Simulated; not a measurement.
# Optical response of a layer of TiSeS (model structure)

Aim: how much light one layer of TiSeS (model structure) absorbs, and at which energies. The cell was made here by substitution or stacking, whether or not such a phase is known.

Program: an electronic-structure code. Level of theory: DFT, PBE, plane-wave PAW, default files, scalar-relativistic, independent-particle optical response without local fields. Results are calculated unless marked as measured.

**1. The starting structure**

The cell holds 3 atoms: 1 Se, 1 Ti and 1 S. Its edges and angles: a = 3.551 Å, b = 3.551 Å, c = 29.611 Å, α = 90.0°, β = 90.0°, γ = 120.0°. The S of the upper face replaced by Se in a single layer of TiS2. Vacuum lies along c. The height across the vacuum is the one that the program set for its solve, not the one typed.

**2. Relaxation**

Spectra hang on bond lengths, so the cell is first brought to its minimum.

This step: DFT, PBE, plane-wave PAW, default files, scalar-relativistic, relaxation.

File input.yaml:

```yaml
crystal:
  lattice:
    - [3.55073497, 0.0, 0.0]
    - [-1.77536749, 3.07502668, 0.0]
    - [0.0, 0.0, 18.80316428]
  atoms:
    - { symbol: Se, position: [0.66666667, 0.33333333, 0.57725939] }
    - { symbol: Ti, position: [0.0, 0.0, 0.50009571] }
    - { symbol: S, position: [0.33333333, 0.66666667, 0.42274061] }
  periodic: [true, true, false]
kpoints:
  mp_grid: { grid: [7, 7, 1] }
scf:
  occupations: { method: fermi_dirac, width: 0.05 }
hamiltonian:
  xc: pbe
  pseudopotentials: { kind: paw }
output:
  forces: true
  stress: true
relax:
  f_tol: 0.02
  max_steps: 50
  cell: {}
```

Run with:

```sh
dft run input.yaml --threads 4 --pin off --max-ram 8192MiB --backend cpu --events-out ev --progress --plain --runs-dir out
```

Numbers of over 12 decimals in the logs are rounded to 6 here.

Output:

```text
Warning: crystal.periodic: the lattice vector that does not repeat stood 0.000° off the slab's normal, 18.803 Å along it as the deck builds it. The run solves the slab on a vector along the normal, 29.611 Å long, with every atom where it was (on the deck's vector they left 15.90 Å outside them, and the widest stretch free of ions among them is 1.45 Å). A fractional position that the run reports is one of the run's ce [...]
crystal.periodic: the lattice vector that does not repeat stood 0.000° off the slab's normal, 18.803 Å along it as the deck builds it. The run solves the slab on a vector along the normal, 29.611 Å long, with every atom where it was (on the deck's vector they left 15.90 Å outside them, and the widest stretch free of ions among them is 1.45 Å). A fractional position that the run reports is one of the run's cell, which [...]
Engine: dft, x86_64-unknown-linux-gnu
Pseudopotentials: kind: paw
Pseudopotential: Se, paw, valence charge 16, recommended cutoff 420 eV (normal), Se.paw
Pseudopotential: Ti, paw, valence charge 12, recommended cutoff 420 eV (normal), Ti.paw
Pseudopotential: S, paw, valence charge 6, recommended cutoff 420 eV (normal), S.paw
Functional definition: PBE
  parameter kappa = 0.804
  parameter beta = 0.066725
  exchange = pbe_x(kappa = kappa, mu = beta*pi^2/3)
  correlation = pbe_c(beta = beta)
Crystal: 3 atoms, lattice volume = 323.310 Å³
Basis set: ecut = 420 eV, 6273 PW (Γ), exchange–correlation on 48×48×400 points (8 copies of the dense FFT grid, shifted against one another)
Bands: 21, of which v1, the nominal top of the filled ones, is band 17 counted from 1 (16 counted from 0)
Symmetry: 6 space group operations
Space group: P3m1 (ITA 156), of the structure as read, at distance tolerance 6.9e-5 Å
k-points: 8 of 49 (time reversal used)
Non-local potential: Se, projectors of the file, l = 0: 2, l = 1: 2, l = 2: 3, l = 3: 1
Non-local potential: Ti, projectors of the file, l = 0: 3, l = 1: 2, l = 2: 3, l = 3: 1
Non-local potential: S, projectors of the file, l = 0: 2, l = 1: 2, l = 2: 2
PAW form: soft (Blöchl's): semilocal exchange-correlation on the pseudo side does not see the compensation charge
PAW one-centre angular grid: Se, 590 points (default); XC on 64 Gauss nodes
PAW one-centre angular grid: Ti, 590 points (default); XC on 64 Gauss nodes
PAW one-centre angular grid: S, 110 points (default); XC on 64 Gauss nodes
Initial density: superposition of atomic densities (neutral atoms: chi_scale 0, normalization atom), corrected by the library's trained network
Initial wavefunctions: pseudopotential atomic-orbital guess
Functional: x = pbe(κ = 0.804, μ = 0.219515), c = pbe(β = 0.066725)
SCF iter   1: F=—  HF=-8874.300418 eV  |F-HF|=—  |Δ(HF+E_count)|=         —  Δρ=1.42e-3  dr2=4.26e-2  ethr=1.77e-3  ⟨swp⟩=11.5  Hψ=1134  notcnv=0
preconditioner: auto → LDOS  [insulator: Δε(μ)=0.736 eV  Ē_g=6.636 eV  σ=0.050 eV  W_gap=0.57  n_scr=16 (ndim 8)  ℏωp=8.3 eV  f_vac=0.775  D(μ)=1.17/eV (n_scr^D=6)  ε∞_Penn≈2.5  β→1.0]
SCF iter   2: F=—  HF=-8874.299320 eV  |F-HF|=—  |Δ(HF+E_count)|=   1.10e-3  Δρ=1.16e-3  dr2=2.02e-2  ethr=1.25e-4  ⟨swp⟩=3.1  Hψ=369  notcnv=0
SCF iter   3: F=—  HF=-8874.297492 eV  |F-HF|=—  |Δ(HF+E_count)|=   1.83e-3  Δρ=3.17e-4  dr2=1.00e-3  ethr=5.94e-5  ⟨swp⟩=2.8  Hψ=272  notcnv=0
SCF iter   4: F=—  HF=-8874.297409 eV  |F-HF|=—  |Δ(HF+E_count)|=   8.28e-5  Δρ=5.87e-5  dr2=1.25e-5  ethr=2.94e-6  ⟨swp⟩=3.0  Hψ=285  notcnv=0
SCF iter   5: F=—  HF=-8874.297370 eV  |F-HF|=—  |Δ(HF+E_count)|=   3.90e-5  Δρ=1.81e-5  dr2=2.43e-6  ethr=3.67e-8  ⟨swp⟩=3.5  Hψ=338  notcnv=0
SCF iter   6: F=—  HF=-8874.297371 eV  |F-HF|=—  |Δ(HF+E_count)|=   1.00e-6  Δρ=6.13e-6  dr2=1.30e-7  ethr=7.13e-9  ⟨swp⟩=3.1  Hψ=310  notcnv=0
SCF iter   7: F=-8874.297372 eV  HF=-8874.297372 eV  |F-HF|=1.20e-7  |Δ(HF+E_count)|=   3.34e-7  Δρ=1.67e-6  dr2=5.23e-9  ethr=2.94e-10  ⟨swp⟩=6.6  Hψ=751  notcnv=0
SCF 1 converged in 7 iterations: F = -8874.297372 eV  dr2 = 5.23e-9
  greatest PAW one-centre occupation: 1.000 electrons in one spin orbital (limit 2), on the Se atom at site 0 (counted from 0), in its partial waves of l = 2
relax step   1: F+E_penalty+E_count = -8874.29737168 eV  Δ(F+E_penalty+E_count) = +0.000e0 eV  max|allowed force component| = 1.782e0 eV/Å  Δτ_max = 0.0000 Å  P = -1.435 N/m  Ω = 323.310 Å³  fix = [c, alpha, beta]  reactions: c -0.000 N/m  (7 SCF iters, dr2 threshold 1.00e-7 eV, accepted)
Crystal: 3 atoms, lattice volume = 312.362 Å³
Basis set: ecut = 420 eV, 6069 PW (Γ), exchange–correlation on 48×48×400 points (8 copies of the dense FFT grid, shifted against one another)
Initial density: handed on by an earlier stage of this run
Initial wavefunctions: those handed on with the density
iter 1 solved again at ethr=2.43e-4 eV; its pass at ethr=3.10e-3 eV (dr2=8.25e-2 eV) is discarded
SCF iter   1: F=—  HF=-8874.466447 eV  |F-HF|=—  |Δ(HF+E_count)|=         —  Δρ=4.14e-3  dr2=8.25e-2  ethr=2.43e-4  ⟨swp⟩=1.9  Hψ=1334  notcnv=0
preconditioner: auto → LDOS  [insulator: Δε(μ)=0.560 eV  Ē_g=6.724 eV  σ=0.050 eV  W_gap=0.68  n_scr=16 (ndim 8)  ℏωp=8.4 eV  f_vac=0.770  D(μ)=1.12/eV (n_scr^D=6)  ε∞_Penn≈2.6  β→1.0]
SCF iter   2: F=—  HF=-8874.463589 eV  |F-HF|=—  |Δ(HF+E_count)|=   2.86e-3  Δρ=1.72e-3  dr2=3.91e-2  ethr=2.43e-4  ⟨swp⟩=3.4  Hψ=341  notcnv=0
SCF iter   3: F=—  HF=-8874.459190 eV  |F-HF|=—  |Δ(HF+E_count)|=   4.40e-3  Δρ=1.03e-3  dr2=1.36e-2  ethr=1.15e-4  ⟨swp⟩=2.8  Hψ=287  notcnv=0
SCF iter   4: F=—  HF=-8874.458067 eV  |F-HF|=—  |Δ(HF+E_count)|=   1.12e-3  Δρ=2.33e-4  dr2=2.32e-4  ethr=3.99e-5  ⟨swp⟩=2.2  Hψ=247  notcnv=0
SCF iter   5: F=—  HF=-8874.458022 eV  |F-HF|=—  |Δ(HF+E_count)|=   4.50e-5  Δρ=7.68e-5  dr2=4.13e-5  ethr=6.81e-7  ⟨swp⟩=3.4  Hψ=354  notcnv=0
SCF iter   6: F=—  HF=-8874.458027 eV  |F-HF|=—  |Δ(HF+E_count)|=   4.44e-6  Δρ=2.71e-5  dr2=2.05e-6  ethr=1.22e-7  ⟨swp⟩=3.0  Hψ=268  notcnv=0
SCF iter   7: F=-8874.458031 eV  HF=-8874.458031 eV  |F-HF|=5.27e-7  |Δ(HF+E_count)|=   3.96e-6  Δρ=6.92e-6  dr2=9.76e-8  ethr=8.82e-10  ⟨swp⟩=7.1  Hψ=777  notcnv=0
SCF 2 converged in 7 iterations: F = -8874.458031 eV  dr2 = 9.76e-8
relax step   2: F+E_penalty+E_count = -8874.45803136 eV  Δ(F+E_penalty+E_count) = -1.607e-1 eV  max|allowed force component| = 3.001e-1 eV/Å  Δτ_max = 0.0892 Å  P = -1.000 N/m  Ω = 312.362 Å³  energy of the carried Pulay correction = +1.341e-4 eV  fix = [c, alpha, beta]  reactions: c -0.000 N/m  (7 SCF iters, dr2 threshold 3.00e-7 eV, accepted)
Crystal: 3 atoms, lattice volume = 308.895 Å³
Basis set: ecut = 420 eV, 6021 PW (Γ), exchange–correlation on 48×48×400 points (8 copies of the dense FFT grid, shifted against one another)
iter 1 solved again at ethr=9.34e-5 eV; its pass at ethr=3.10e-3 eV (dr2=3.18e-2 eV) is discarded
SCF iter   1: F=—  HF=-8874.465612 eV  |F-HF|=—  |Δ(HF+E_count)|=         —  Δρ=2.00e-3  dr2=3.33e-2  ethr=9.34e-5  ⟨swp⟩=2.0  Hψ=1216  notcnv=0
preconditioner: auto → LDOS  [insulator: Δε(μ)=0.567 eV  Ē_g=6.838 eV  σ=0.050 eV  W_gap=0.68  n_scr=16 (ndim 8)  ℏωp=8.5 eV  f_vac=0.773  D(μ)=1.13/eV (n_scr^D=6)  ε∞_Penn≈2.5  β→1.0]
SCF iter   2: F=—  HF=-8874.467980 eV  |F-HF|=—  |Δ(HF+E_count)|=   2.37e-3  Δρ=2.48e-3  dr2=6.79e-2  ethr=9.34e-5  ⟨swp⟩=2.6  Hψ=273  notcnv=0
SCF iter   3: F=—  HF=-8874.461316 eV  |F-HF|=—  |Δ(HF+E_count)|=   6.66e-3  Δρ=3.76e-4  dr2=6.45e-4  ethr=9.34e-5  ⟨swp⟩=2.9  Hψ=292  notcnv=0
SCF iter   4: F=—  HF=-8874.461150 eV  |F-HF|=—  |Δ(HF+E_count)|=   1.66e-4  Δρ=1.08e-4  dr2=6.05e-5  ethr=1.90e-6  ⟨swp⟩=3.5  Hψ=324  notcnv=0
SCF iter   5: F=—  HF=-8874.461171 eV  |F-HF|=—  |Δ(HF+E_count)|=   2.13e-5  Δρ=3.32e-5  dr2=7.06e-6  ethr=1.78e-7  ⟨swp⟩=3.0  Hψ=269  notcnv=0
SCF iter   6: F=—  HF=-8874.461173 eV  |F-HF|=—  |Δ(HF+E_count)|=   1.52e-6  Δρ=1.40e-5  dr2=8.38e-7  ethr=2.08e-8  ⟨swp⟩=3.0  Hψ=281  notcnv=0
SCF iter   7: F=-8874.461174 eV  HF=-8874.461174 eV  |F-HF|=4.61e-8  |Δ(HF+E_count)|=   9.24e-7  Δρ=3.10e-6  dr2=5.32e-8  ethr=8.82e-10  ⟨swp⟩=6.8  Hψ=722  notcnv=0
SCF 3 converged in 7 iterations: F = -8874.461174 eV  dr2 = 5.32e-8
relax step   3: F+E_penalty+E_count = -8874.46117383 eV  Δ(F+E_penalty+E_count) = -3.142e-3 eV  max|allowed force component| = 2.812e-1 eV/Å  Δτ_max = 0.0364 Å  P = +0.395 N/m  Ω = 308.895 Å³  energy of the carried Pulay correction = +1.775e-4 eV  fix = [c, alpha, beta]  reactions: c +0.000 N/m  (7 SCF iters, dr2 threshold 3.00e-7 eV, accepted)
[...]
relax step   4: F+E_penalty+E_count = -8874.46550496 eV  Δ(F+E_penalty+E_count) = -4.331e-3 eV  max|allowed force component| = 2.383e-2 eV/Å  Δτ_max = 0.0219 Å  P = -0.060 N/m  Ω = 308.781 Å³  energy of the carried Pulay correction = +1.790e-4 eV  fix = [c, alpha, beta]  reactions: c -0.000 N/m  (7 SCF iters, dr2 threshold 3.00e-7 eV, accepted)
[...]
relax step   5: F+E_penalty+E_count = -8874.46554859 eV  Δ(F+E_penalty+E_count) = -4.362e-5 eV  max|allowed force component| = 4.613e-3 eV/Å  Δτ_max = 0.0016 Å  P = -0.005 N/m  Ω = 308.591 Å³  energy of the carried Pulay correction = +1.814e-4 eV  fix = [c, alpha, beta]  reactions: c -0.000 N/m  (5 SCF iters, dr2 threshold 3.55e-8 eV, accepted)
Initial wavefunctions: pseudopotential atomic-orbital guess (no wavefunctions were taken with the density)
iter 1 solved again at ethr=8.28e-7 eV; its pass at ethr=3.10e-3 eV (dr2=2.82e-4 eV) is discarded
SCF iter   1: F=—  HF=-8874.465364 eV  |F-HF|=—  |Δ(HF+E_count)|=         —  Δρ=1.62e-5  dr2=1.21e-7  ethr=8.28e-7  ⟨swp⟩=4.9  Hψ=1744  notcnv=0
eigensolver tolerance schedule: the retry pair's looser diagonalisation over-reported the residual by 2323.67 of it (diagonalisation noise at 1.64 of the residual, at the tolerance the schedule requests for it); recorded, not acted on — ethr = c·dr2/N_el stays at c = 1.0e-1
preconditioner: auto → LDOS  [insulator: Δε(μ)=0.535 eV  Ē_g=6.839 eV  σ=0.050 eV  W_gap=0.68  n_scr=16 (ndim 8)  ℏωp=8.5 eV  f_vac=0.772  D(μ)=1.12/eV (n_scr^D=6)  ε∞_Penn≈2.5  β→1.0]
SCF iter   2: F=—  HF=-8874.465337 eV  |F-HF|=—  |Δ(HF+E_count)|=   2.68e-5  Δρ=5.70e-6  dr2=1.02e-7  ethr=3.56e-10  ⟨swp⟩=4.4  Hψ=507  notcnv=0
SCF iter   3: F=—  HF=-8874.465337 eV  |F-HF|=—  |Δ(HF+E_count)|=   5.48e-8  Δρ=2.27e-6  dr2=1.38e-8  ethr=3.01e-10  ⟨swp⟩=2.6  Hψ=331  notcnv=0
SCF iter   4: F=—  HF=-8874.465337 eV  |F-HF|=—  |Δ(HF+E_count)|=   1.29e-8  Δρ=4.83e-7  dr2=8.79e-10  ethr=4.05e-11  ⟨swp⟩=4.0  Hψ=426  notcnv=0
SCF iter   5: F=—  HF=-8874.465337 eV  |F-HF|=—  |Δ(HF+E_count)|=  2.22e-10  Δρ=1.63e-7  dr2=3.08e-10  ethr=2.59e-12  ⟨swp⟩=3.0  Hψ=333  notcnv=0
SCF iter   6: F=-8874.465337 eV  HF=-8874.465337 eV  |F-HF|=4.73e-10  |Δ(HF+E_count)|=  4.35e-10  Δρ=4.69e-8  dr2=7.32e-12  ethr=1.00e-12  ⟨swp⟩=8.1  Hψ=1065  notcnv=0
SCF 6 converged in 6 iterations: F = -8874.465337 eV  dr2 = 7.32e-12
relax step   6: F+E_penalty+E_count = -8874.46533705 eV  Δ(F+E_penalty+E_count) = +2.115e-4 eV  max|allowed force component| = 4.718e-3 eV/Å  Δτ_max = 0.0000 Å  P = -0.003 N/m  Ω = 308.591 Å³  fix = [c, alpha, beta]  reactions: c -0.000 N/m  stress off target by 2.60e-3 N/m on what of the cell is left free  SCF on the basis re-selected at this cell (its energy is not comparable with the rows above)  (6 SCF iters)
basis re-selected at this cell: Δ(F+E_penalty+E_count) = +2.115e-4 eV, ΔP = +0.002 N/m vs the last step (what re-selecting the basis moved, of the pressure what is left beyond the Pulay correction that the steps carried, after the strain that the cell walked since its last selection, with what the two solves' SCF thresholds leave and, on support functions, any second-order correction that the steps lacked; it is no m [...]
SCF converged after 6 iterations
Free energy (F): -8874.465337 eV
Harris-Foulkes:  -8874.465337 eV  (|F-HF|=4.73e-10)
Internal energy: -8874.456943 eV  (E = F + TS)
E sigma→0 (E₀):  -8874.461140 eV
Entropy (-TS):   -0.008394 eV (-2.798 meV/atom)
Fermi energy:    -5.441639 eV
--- Per-component energies (eV) ---
  E_band       = -1059.785517
  E_kinetic    = 496.639357
  E_local      = -63519.717117  (includes V_loc(G=0)·N_el)
  E_nonlocal   = -561.087852
  E_hartree    = 31393.699246
  E_xc         = -299.303862
  E_vxc        = -308.173041  (∫ρ·V_xc dr)
  E_paw        = -3557.953737  (= ΣΔE_a)
  E_vpaw       = 45.155053  (= ΣTr[D̂ρ^β])
  E_aug_tail   = -0.000484  (compensation charges beyond the density's cutoff)
  E_ewald      = 27173.267505
  E_smearing   = -0.008394  (= −TS)
  E_closure    = -0.000000  (closes the sum)
  Σ components = -8874.465337   (vs F -8874.465337, Δ=0.00e0)
--- Forces (eV/Å), atoms counted from 1 ---
  atom   1  Se    -0.00000000     0.00000000     0.00471826
  atom   2  Ti     0.00000000    -0.00000000    -0.00326748
  atom   3  S      0.00000000    -0.00000000    -0.00145028
  max |Σ_I F_I| component: 5.01e-7 eV/Å
--- 2D stress c σ (N/m, compression-positive) ---
       -0.002601      -0.000000      -0.000000
       -0.000000      -0.002601       0.000000
       -0.000000       0.000000      -0.000000
  P = ½ c Tr σ = -0.0026 N/m
--- Relaxed structure (5 steps of the walk, 5 accepted, 1 SCFs on fresh bases) ---
  F+E_penalty+E_count = -8874.46533705 eV   max|allowed force component| = 4.718e-3 eV/Å   (the final SCF, on the basis selected at the relaxed cell)
  cell:  # Å, volume = 308.5912 Å³
    - [3.468972, 2.8202779705364667e-9, 0]
    - [-1.734486, 3.004218, 0]
    - [0, 0, 29.610884]
  atoms:
    - { symbol: Se, position: [0.666667, 0.333333, 0.369369] }
    - { symbol: Ti, position: [1.0150099337189268e-18, 0, 0.314276] }
    - { symbol: S, position: [0.333333, 0.666667, 0.268928] }
```

The job ended after 21 s (4 threads of AMD EPYC 7R43, shared host; peak memory 0.63 GiB; 55 s of CPU time).

With the open boundary the program solves in a cell lengthened to 29.6 Å along the normal; volumes below are of that cell.

The steps of the relaxation:

| step | energy less that of the first step (eV) | largest force component (eV/Å) | volume (Å³) |
| --- | --- | --- | --- |
| 1 | 0.0000 | 1.7816 | 323.31 |
| 2 | -0.1607 | 0.3001 | 312.36 |
| 3 | -0.1638 | 0.2812 | 308.89 |
| 4 | -0.1681 | 0.0238 | 308.78 |
| 5 | -0.1682 | 0.0046 | 308.59 |
| 6* | -0.1680 | 0.0047 | 308.59 |

Relaxation steps marked * repeat the geometry before them on a plane-wave basis chosen anew for their cell, so energy and pressure can jump there.

The run keeps the 6 symmetry operations that it works with, so distortions that break them were not tested.

| cell as run | before | after | change |
| --- | --- | --- | --- |
| a (Å) | 3.551 | 3.469 | -2.3 % |
| b (Å) | 3.551 | 3.469 | -2.3 % |

The atoms that moved most (Å, along periodic axes as changes of fractional coordinates times the final cell, across vacuum about the mean position):

| atom | dx | dy | dz | length |
| --- | --- | --- | --- | --- |
| Ti2 | 0.000 | 0.000 | -0.097 | 0.097 |
| Se1 | 0.000 | 0.000 | 0.083 | 0.083 |
| S3 | 0.000 | 0.000 | 0.014 | 0.014 |

Final coordinates:

```
Se Ti S
1.0
     3.46897    0.00000    0.00000
    -1.73449    3.00422    0.00000
     0.00000    0.00000   29.61088
Se Ti S
1 1 1
Cartesian
  1.7345 1.0014 10.9374
  0.0000 0.0000 9.3060
  0.0000 2.0028 7.9632
```

The relaxation ends with a largest force component of 0.0047 eV/Å.

[end of part 1 of 2]

[Logs are printed without paths, hosts, clocks, repeated set-up lines and the standing remarks that a program may print on its own settings, such as how far it seeks lower states.]

[Hosts, paths, dates, database ids (printed as entryN), source tags and the programs' standing remarks are cut or masked in the printed files.]
